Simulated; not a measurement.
**LaN: complex band structure**

How good a tunnel barrier is LaN, and along which direction does it leak most?

Program: an electronic-structure code. Level of theory: PBE DFT, plane waves, PAW files, in the first sound run; inputs show where later runs differ. Results are calculated unless marked as measured.

Report form: the programs' logs are mostly left out.

## Step 1: Starting point

The structure is hexagonal, space group P6_3mc (No. 186). Conventional cell: a = 4.136 Å, b = 4.136 Å, c = 5.923 Å, α = 90.00°, β = 90.00°, γ = 120.00°. Nearest to La lie 4 N at 2.44 to 2.46 Å. Nearest to N lie 4 La at 2.44 to 2.46 Å. Farther neighbours and most contacts between anions are not listed.

Structure file:

```cif
data_structure
_symmetry_space_group_name_H-M 'P6_3mc'
_symmetry_Int_Tables_number 186
_cell_length_a 4.1362
_cell_length_b 4.1362
_cell_length_c 5.9226
_cell_angle_alpha 90.000
_cell_angle_beta 90.000
_cell_angle_gamma 120.000
_cell_volume 87.75
loop_
_atom_site_label
_atom_site_type_symbol
_atom_site_symmetry_multiplicity
_atom_site_Wyckoff_symbol
_atom_site_fract_x
_atom_site_fract_y
_atom_site_fract_z
_atom_site_occupancy
La1 La 2 b 0.33333 0.66667 0.99755 1
N1 N 2 b 0.33333 0.66667 0.41245 1
```

## Step 2: The bulk crystal and its band edges

The energy window and the wavevectors of the next steps follow from the band edges, so these are searched first, off the mesh as well.

input.yaml reads:

```yaml
crystal:
  lattice:
    - [4.136222531, 0.0, 0.0]
    - [-2.0681112655, 3.5820737876, 0.0]
    - [0.0, 0.0, 5.9225931]
  atoms:
    - { symbol: La, position: [0.3333333333, 0.6666666667, 0.99754766] }
    - { symbol: La, position: [0.6666666667, 0.3333333333, 0.49754766] }
    - { symbol: "N", position: [0.3333333333, 0.6666666667, 0.41245234] }
    - { symbol: "N", position: [0.6666666667, 0.3333333333, 0.91245234] }
kpoints:
  mp_grid: { grid: [6, 6, 4] }
  band_path: { path: [VBM, CBM], npoints: 30 }
scf:
  occupations: { method: fixed }
hamiltonian:
  xc: pbe
output:
  eigenvalues: true
```

On the command line:

```bash
dft run input.yaml --threads 2 --pin off --max-ram 4096MiB --backend cpu --events-out ev --progress --plain --runs-dir out
```

Elapsed: 6.2 s, on 2 threads of Arm Neoverse V2, shared host; peak memory 0.31 GiB; 12 s of CPU time.

This step gave:

* free energy: -13273.3490 eV
* Fermi energy: 9.575 eV
* gap on the k-mesh: 1.094 eV
* gap on path: 1.094 eV, by band count; negative where bands overlap
* direct gap on path: 1.571 eV
* edge places on path: 0, 1.013 1/A along the path

The electronic bands at the labelled points (eV, zero at the Fermi level (highest filled level under fixed occupations); v1 is the highest filled band, c1 the lowest empty one):

```csv
point,v4,v3,v2,v1,c1,c2,c3,c4
VBM,-1.44,-1.10,-1.10,0.00,1.57,2.23,2.99,2.99
halfway,-1.60,-1.42,-0.81,-0.72,1.97,2.10,2.45,3.23
CBM,-1.71,-1.71,-1.52,-0.49,1.09,2.76,2.76,3.11
```

The searched edges give 1.09 eV, as on the mesh.

## Step 3: Complex bands, plane (001), k-mesh 6×6×4

This step: PBE DFT, plane waves, PAW files; complex bands by layer matching along the plane's normal.

The same crystal is laid in a cell whose first two vectors span the (001) plane (indices of the standard conventional cell, whose axes can be ordered otherwise than in the bulk input). At fixed energy and wavevector in the plane the solver finds all kz, real and complex. A few wavevectors are listed, (0, 0), (-0.3333, 0.3333) and (0.5, 0) in units of the plane's reciprocal vectors; the slowest state needn't be among them.

input.yaml reads:

```yaml
crystal:
  lattice:
    - [4.136222531, 0.0, 0.0]
    - [2.0681112655, 3.5820737876, 0.0]
    - [0.0, 0.0, 5.9225931]
  atoms:
    - { symbol: La, position: [0.3333333333, 0.3333333333, 0.99754766] }
    - { symbol: La, position: [0.6666666667, 0.6666666667, 0.49754766] }
    - { symbol: "N", position: [0.3333333333, 0.3333333333, 0.41245234] }
    - { symbol: "N", position: [0.6666666667, 0.6666666667, 0.91245234] }
kpoints:
  mp_grid: { grid: [6, 6, 4] }
scf:
  occupations: { method: fixed }
hamiltonian:
  xc: pbe
output:
  eigenvalues: true
  transmission:
    leads: [[0, 0]]
    kpoints: [[0.0, 0.0], [-0.3333, 0.3333], [0.5, 0.0]]
    e_range: [-1.0, 2.09]
    de: 0.08
```

It took 9 s on 2 threads; peak memory 0.43 GiB; 18 s of CPU time.

This step gave:

```yaml
level_to_which_the_leads_are_filled: 0.5468 eV from the Fermi level
decay_constant_at_the_filling_level_zone_centre: 0.1975 Å⁻¹
decay_constant_at_the_filling_level_slowest_listed_point: 0.1975 Å⁻¹
```

K parallel (0, 0); values up to 1.5 1/Å, a degenerate pair printed once or twice; energies at which all values exceed this have no row. Im kz of the slowest decaying states against energy, zero at the highest filled level on the SCF mesh:

| energy (eV) | decay 1 (Å⁻¹) | decay 2 (Å⁻¹) | decay 3 (Å⁻¹) | decay 4 (Å⁻¹) |
| --- | --- | --- | --- | --- |
| -1.00 | 0.197 | 0.459 | 0.663 | 1.03 |
| -0.76 | 0.218 | 0.500 | 0.656 | 0.990 |
| -0.60 | 0.227 | 0.521 | 0.649 | 0.965 |
| -0.36 | 0.107 | 0.233 | 0.545 | 0.637 |
| -0.12 | 0.171 | 0.233 | 0.563 | 0.624 |
| -0.04 | 0.187 | 0.232 | 0.567 | 0.619 |
| 0.12 | 0.212 | 0.227 | 0.575 | 0.608 |
| 0.28 | 0.218 | 0.232 | 0.581 | 0.596 |
| 0.52 | 0.197 | 0.256 | 0.577 | 0.586 |
| 0.76 | 0.162 | 0.275 | 0.555 | 0.589 |
| 0.92 | 0.123 | 0.286 | 0.539 | 0.588 |
| 1.16 | 0.298 | 0.513 | 0.585 | 0.633 |
| 1.40 | 0.308 | 0.483 | 0.577 | 0.579 |
| 1.64 | 0.315 | 0.449 | 0.520 | 0.570 |
| 1.80 | 0.319 | 0.424 | 0.483 | 0.561 |
| 2.04 | 0.322 | 0.378 | 0.428 | 0.546 |

K parallel (0, 0). Table of Re kz of states that move upwards, channel 1 by energy, zero at the highest filled level on the SCF mesh:

| energy (eV) | Re kz of states that move upwards, channel 1 (Å⁻¹) |
| --- | --- |
| -1.00 | -0.232 |
| -0.84 | -0.186 |
| -0.68 | -0.133 |
| -0.60 | -0.0987 |
| -0.44 | - |
| -0.28 | - |
| -0.12 | - |
| -0.04 | - |
| 0.04 | - |
| 0.12 | - |
| 0.28 | - |
| 0.44 | - |
| 0.60 | - |
| 0.76 | - |
| 0.92 | - |
| 1.00 | - |
| 1.16 | 0.0827 |
| 1.32 | 0.162 |
| 1.48 | 0.224 |
| 1.64 | 0.283 |
| 1.72 | 0.312 |
| 1.88 | 0.371 |
| 2.04 | 0.432 |

K parallel (-0.3333, 0.3333); values up to 1.5 1/Å, a degenerate pair printed once or twice; energies at which all values exceed this have no row. Table of Im kz of the slowest decaying states by energy, zero at the highest filled level on the SCF mesh:

```csv
energy (eV),decay 1 (Å⁻¹),decay 2 (Å⁻¹),decay 3 (Å⁻¹),decay 4 (Å⁻¹)
-1.00,0.108,0.108,0.498,0.498
-0.84,0.159,0.159,0.549,0.549
-0.68,0.189,0.189,0.585,0.585
-0.52,0.211,0.211,0.610,0.610
-0.36,0.228,0.228,0.630,0.630
-0.20,0.240,0.645,0.645,0.816
-0.12,0.246,0.651,0.651,0.798
-0.04,0.250,0.656,0.656,0.780
0.04,0.107,0.254,0.661,0.761
0.20,0.236,0.261,0.669,0.720
0.36,0.266,0.315,0.675,0.675
0.52,0.269,0.269,0.380,0.622
0.68,0.271,0.451,0.549,0.681
0.84,0.272,0.272,0.493,0.682
1.00,0.271,0.271,0.479,0.682
1.16,0.269,0.269,0.457,0.680
1.24,0.268,0.268,0.442,0.679
1.40,0.264,0.264,0.328,0.471
1.56,0.0791,0.258,0.259,0.517
1.72,0.252,0.252,0.545,0.547
1.88,0.243,0.243,0.487,0.566
2.04,0.233,0.233,0.405,0.583
```

K parallel (-0.3333, 0.3333). Re kz of states that move upwards, channel 1 against energy, zero at the highest filled level on the SCF mesh:

| energy (eV) | Re kz of states that move upwards, channel 1 (Å⁻¹) |
| --- | --- |
| -1.00 | 0.458 |
| -0.84 | 0.523 |
| -0.68 | -0.473 |
| -0.60 | -0.439 |
| -0.44 | -0.369 |
| -0.28 | -0.290 |
| -0.12 | -0.187 |
| -0.04 | -0.107 |
| 0.04 | - |
| 0.12 | - |
| 0.28 | - |
| 0.44 | - |
| 0.60 | - |
| 0.76 | - |
| 0.92 | - |
| 1.00 | - |
| 1.16 | - |
| 1.32 | - |
| 1.48 | - |
| 1.64 | 0.203 |
| 1.72 | 0.299 |
| 1.88 | 0.442 |
| 2.04 | -0.487 |

K parallel (0.5, 0); values up to 1.5 1/Å, a degenerate pair printed once or twice; energies at which all values exceed this have no row. The Im kz of the slowest decaying states by energy, zero at the highest filled level on the SCF mesh:

```
energy (eV)  decay 1 (Å⁻¹)  decay 2 (Å⁻¹)  decay 3 (Å⁻¹)  decay 4 (Å⁻¹)
      -1.00          0.399          0.506          0.905           1.21
      -0.84          0.465          0.516          0.886           1.19
      -0.68          0.148          0.519          0.520          0.866
      -0.52          0.143          0.192          0.521          0.563
      -0.36          0.189          0.218          0.519          0.597
      -0.20          0.214          0.217          0.235          0.514
      -0.12          0.227          0.242          0.272          0.511
      -0.04          0.236          0.247          0.317          0.508
       0.04          0.244          0.251          0.354          0.503
       0.20          0.256          0.257          0.415          0.494
       0.36          0.260          0.266          0.462          0.483
       0.52          0.259          0.273          0.470          0.502
       0.68          0.256          0.279          0.455          0.535
       0.84          0.249          0.283          0.439          0.564
       1.00          0.238          0.286          0.422          0.588
       1.16          0.221          0.287          0.404          0.610
       1.24          0.209          0.287          0.394          0.606
       1.40          0.175          0.287          0.375          0.579
       1.56          0.114          0.285          0.356          0.550
       1.72          0.283          0.338          0.519          0.597
       1.88          0.280          0.320          0.485          0.540
       2.04          0.278          0.301          0.448          0.461
```

At the listed wavevectors the last open channel is at -0.04 eV and the next at +1.16 eV on the grid. At +0.52 eV, the grid energy nearest the filling level (the middle of the gap on the SCF mesh), the slowest state at the listed wavevectors decays with κ = 0.198 Å⁻¹, its amplitude falling by e over 5.1 Å. Through 1 nm of this crystal that state's transmission falls by exp(−2 × 0.198 Å⁻¹ × 10 Å) = 0.019.

## Step 4: Decay over the two-dimensional zone

The listed points could miss the slowest state, so one energy near mid-gap is solved on a mesh of 14×14.

Edit input.yaml of step 3 so:

```diff
@@ -18,6 +18,2 @@
   eigenvalues: true
-  transmission:
-    leads: [[0, 0]]
-    kpoints: [[0.0, 0.0], [-0.3333, 0.3333], [0.5, 0.0]]
-    e_range: [-1.0, 2.09]
-    de: 0.08
+  transmission: { leads: [[0, 0]], kmesh: [14, 14], e_range: [0.55, 0.56], de: 0.05 }
```

It took 10 s on 2 threads; peak memory 0.45 GiB; 20 s of CPU time.

This step gave:

| Property | Result |
| --- | --- |
| least decay constant on the mesh | 0.1941 Å⁻¹ |

Slowest decay constant (1/Å; 0 where a channel is open) over k1 and k2. At 0.5500 eV from the Fermi level.

Ten even steps from '0' (0.194) to '9' (0.268):
```
89999988999998
99999999999999
99999999999999
99999999889999
99999986568999
88999852258999
88999620269998
89998522589998
99998656899999
99999889999999
99999999999999
99999999999999
88999998899999
88999988899998
```
Columns: k1 (b1) from -0.5 to 0.429; rows upwards: k2 (b2) from -0.5 to 0.429.

The least value on the mesh is 0.194 Å⁻¹ at +0.55 eV. At that energy the listed points give about 0.194 Å⁻¹ by interpolation, so the mesh holds no clearly slower state.

## Step 5: Decaying states in the gap, plane (100), k-mesh 6×4×6

The same for the (100) plane, at (0, 0), (-0.3333, 0) and (0.5, 0), to see how the decay depends on direction.

input.yaml reads:

```yaml
crystal:
  lattice:
    - [4.136222531, 0.0, 0.0]
    - [0.0, 5.9225931, 0.0]
    - [2.0681112655, 0.0, 3.5820737876]
  atoms:
    - { symbol: La, position: [0.3333333333, 0.00245234, 0.3333333333] }
    - { symbol: La, position: [0.6666666667, 0.50245234, 0.6666666667] }
    - { symbol: "N", position: [0.3333333333, 0.58754766, 0.3333333333] }
    - { symbol: "N", position: [0.6666666667, 0.08754766, 0.6666666667] }
kpoints:
  mp_grid: { grid: [6, 4, 6] }
scf:
  occupations: { method: fixed }
hamiltonian:
  xc: pbe
output:
  eigenvalues: true
  transmission:
    leads: [[0, 0]]
    kpoints: [[0.0, 0.0], [-0.3333, 0.0], [0.5, 0.0]]
    e_range: [-1.0, 2.09]
    de: 0.05
```

Run time: 43 s. Hardware: 2 threads; peak memory 0.67 GiB; 87 s of CPU time.

This step gave:

```
decay constant at the filling level, zone centre          : 0.2325 Å⁻¹
decay constant at the filling level, slowest listed point : 0.2325 Å⁻¹
```

K parallel (0, 0); values up to 1.5 1/Å, a degenerate pair printed once or twice; energies at which all values exceed this have no row. Table of Im kz of the slowest decaying states by energy, zero at the highest filled level on the SCF mesh:

```
energy (eV)  decay 1 (Å⁻¹)  decay 2 (Å⁻¹)  decay 3 (Å⁻¹)  decay 4 (Å⁻¹)
      -1.00          0.318          0.370          0.418          0.484
      -0.85          0.223          0.416          0.438          0.496
      -0.70          0.204          0.389          0.435          0.492
      -0.55          0.186          0.272          0.376          0.433
      -0.40          0.253          0.254          0.315          0.393
      -0.25          0.114          0.295          0.325          0.380
      -0.10          0.196          0.317          0.321          0.378
       0.00          0.232          0.308          0.332          0.375
       0.05          0.248          0.303          0.337          0.374
       0.20          0.286          0.287          0.348          0.367
       0.35          0.265          0.318          0.356          0.357
       0.50          0.242          0.343          0.345          0.363
       0.70          0.202          0.320          0.369          0.373
       0.85          0.162          0.299          0.373          0.392
       1.00          0.102          0.272          0.375          0.407
       1.15          0.240          0.377          0.421          0.539
       1.30          0.196          0.377          0.433          0.520
       1.45          0.130          0.377          0.443          0.499
       1.60          0.375          0.452          0.476          0.521
       1.75         0.0927          0.373          0.449          0.460
       1.90         0.0435          0.116          0.370          0.417
       2.05         0.0568          0.115          0.366          0.379
```

K parallel (0, 0). Table of Re kz of states that move upwards by energy, zero at the highest filled level on the SCF mesh:

```
energy (eV)  channel 1 (Å⁻¹)  channel 2 (Å⁻¹)  channel 3 (Å⁻¹)
      -1.00            0.469            0.656                -
      -0.85            0.529            0.813                -
      -0.70           -0.465            0.592            0.763
      -0.55           -0.209            0.662                -
      -0.40            0.755                -                -
      -0.25                -                -                -
      -0.15                -                -                -
       0.00                -                -                -
       0.15                -                -                -
       0.30                -                -                -
       0.45                -                -                -
       0.60                -                -                -
       0.75                -                -                -
       0.90                -                -                -
       1.05                -                -                -
       1.20            0.112                -                -
       1.30            0.159                -                -
       1.45            0.215                -                -
       1.60           -0.574            0.265            0.779
       1.75           -0.466            0.317                -
       1.90                -                -                -
       2.05                -                -                -
```

K parallel (-0.3333, 0); values up to 1.5 1/Å, a degenerate pair printed once or twice; energies at which all values exceed this have no row. Table of Im kz of the slowest decaying states by energy, zero at the highest filled level on the SCF mesh:

```csv
energy (eV),decay 1 (Å⁻¹),decay 2 (Å⁻¹),decay 3 (Å⁻¹),decay 4 (Å⁻¹)
-1.00,0.165,0.201,0.232,0.509
-0.90,0.192,0.194,0.279,0.504
-0.75,0.217,0.233,0.240,0.516
-0.65,0.225,0.239,0.334,0.538
-0.50,0.231,0.286,0.433,0.567
-0.40,0.230,0.307,0.470,0.575
-0.25,0.222,0.328,0.512,0.559
-0.15,0.210,0.338,0.535,0.551
0.00,0.0253,0.124,0.349,0.541
0.10,0.178,0.353,0.535,0.588
0.20,0.213,0.356,0.530,0.577
0.35,0.246,0.357,0.523,0.562
0.45,0.262,0.356,0.519,0.553
0.60,0.279,0.351,0.513,0.540
0.70,0.288,0.345,0.510,0.532
0.85,0.296,0.330,0.505,0.520
0.95,0.299,0.317,0.502,0.513
1.05,0.270,0.298,0.331,0.499
1.20,0.213,0.261,0.381,0.497
1.30,0.181,0.229,0.400,0.491
1.45,0.122,0.160,0.417,0.481
1.55,0.0509,0.0768,0.423,0.472
1.70,0.426,0.456,0.502,0.515
1.80,0.424,0.443,0.471,0.523
1.95,0.0437,0.419,0.419,0.420
2.05,0.0199,0.0289,0.381,0.400
```

K parallel (-0.3333, 0). Re kz of states that move upwards against energy, zero at the highest filled level on the SCF mesh:

```csv
energy (eV),channel 1 (Å⁻¹),channel 2 (Å⁻¹),channel 3 (Å⁻¹)
-1.00,-0.724,-,-
-0.90,-0.632,-,-
-0.80,-0.512,0.172,-
-0.70,0.306,-,-
-0.60,0.369,-,-
-0.45,0.447,-,-
-0.35,0.498,-,-
-0.25,0.551,-,-
-0.15,0.614,-,-
-0.05,0.704,-,-
0.00,-,-,-
0.05,-,-,-
0.15,-,-,-
0.25,-,-,-
0.35,-,-,-
0.45,-,-,-
0.60,-,-,-
0.70,-,-,-
0.80,-,-,-
0.90,-,-,-
1.00,-,-,-
1.10,-,-,-
1.20,-,-,-
1.30,-,-,-
1.40,-,-,-
1.50,-,-,-
1.65,-0.775,-0.215,0.465
1.75,-0.718,-0.141,0.539
1.85,-0.662,-0.0821,0.609
1.95,-0.0236,-,-
2.05,-,-,-
```

K parallel (0.5, 0); values up to 1.5 1/Å, a degenerate pair printed once or twice; energies at which all values exceed this have no row. Table of Im kz of the slowest decaying states by energy, zero at the highest filled level on the SCF mesh:

```csv
energy (eV),decay 1 (Å⁻¹),decay 2 (Å⁻¹),decay 3 (Å⁻¹),decay 4 (Å⁻¹)
-1.00,0.269,0.344,0.942,1.01
-0.90,0.0991,0.370,0.934,1.01
-0.75,0.193,0.394,0.916,1.01
-0.65,0.0637,0.278,0.401,0.902
-0.50,0.133,0.379,0.877,0.967
-0.40,0.119,0.396,0.860,0.909
-0.25,0.414,0.831,0.860,1.10
-0.15,0.111,0.423,0.811,0.834
0.00,0.338,0.435,0.778,0.802
0.10,0.416,0.443,0.754,0.783
0.20,0.451,0.476,0.729,0.768
0.35,0.443,0.480,0.547,0.684
0.45,0.429,0.504,0.602,0.636
0.60,0.417,0.529,0.619,0.730
0.70,0.409,0.541,0.617,0.725
0.85,0.395,0.554,0.610,0.720
0.95,0.384,0.559,0.604,0.718
1.05,0.370,0.562,0.597,0.717
1.20,0.342,0.559,0.586,0.716
1.30,0.317,0.554,0.579,0.717
1.45,0.261,0.541,0.569,0.717
1.55,0.198,0.528,0.546,0.580
1.70,0.503,0.529,0.588,0.717
1.80,0.483,0.534,0.587,0.716
1.95,0.448,0.571,0.694,0.715
2.05,0.422,0.588,0.643,0.713
```

At the listed wavevectors the last open channel is at -0.05 eV and the next at +1.10 eV on the grid. At +0.55 eV, the grid energy nearest the filling level (the middle of the gap on the SCF mesh), the slowest state at the listed wavevectors decays with κ = 0.233 Å⁻¹, its amplitude falling by e over 4.3 Å; the first such run, plane (001), gave 0.198 Å⁻¹.

## Step 6: Band edges at another level

Against step 2, at the same geometry, the functional changes.

Total energies of two functionals don't compare.

This step: LDA DFT, plane waves, PAW files.

The edges again with LDA, at the same atoms.

input.yaml reads:

```yaml
crystal:
  lattice:
    - [4.136222531, 0.0, 0.0]
    - [-2.0681112655, 3.5820737876, 0.0]
    - [0.0, 0.0, 5.9225931]
  atoms:
    - { symbol: La, position: [0.3333333333, 0.6666666667, 0.99754766] }
    - { symbol: La, position: [0.6666666667, 0.3333333333, 0.49754766] }
    - { symbol: "N", position: [0.3333333333, 0.6666666667, 0.41245234] }
    - { symbol: "N", position: [0.6666666667, 0.3333333333, 0.91245234] }
kpoints:
  mp_grid: { grid: [6, 6, 4] }
  band_path: { path: [VBM, CBM], npoints: 30 }
scf:
  occupations: { method: fixed }
hamiltonian:
  xc: lda
output:
  eigenvalues: true
```

Run time: 5.9 s. Hardware: 2 threads; peak memory 0.3 GiB; 11 s of CPU time.

This step gave:

- free energy: -12905.3131 eV
- Fermi energy: 9.218 eV
- gap on the k-mesh: 0.9782 eV
- gap on path: 0.9782 eV, by band count; negative where bands overlap
- direct gap on path: 1.471 eV

The electronic bands at the labelled points (eV, zero at the Fermi level (highest filled level under fixed occupations); v1 is the highest filled band, c1 the lowest empty one):

```csv
point,v4,v3,v2,v1,c1,c2,c3,c4
VBM,-1.44,-1.10,-1.10,0.00,1.51,2.17,2.92,2.92
halfway,-1.60,-1.42,-0.79,-0.72,1.91,2.04,2.37,3.17
CBM,-1.70,-1.70,-1.51,-0.49,0.98,2.71,2.71,3.04
```

The searched edges give 0.978 eV, as on the mesh.

(Continued in part 2 of 2.)

[Logs are printed without paths, hosts, clocks, repeated set-up lines and the standing remarks that a program may print on its own settings, such as how far it seeks lower states.]

[Hosts, paths, dates, database ids (printed as entryN), source tags and the programs' standing remarks are cut or masked in the printed files.]
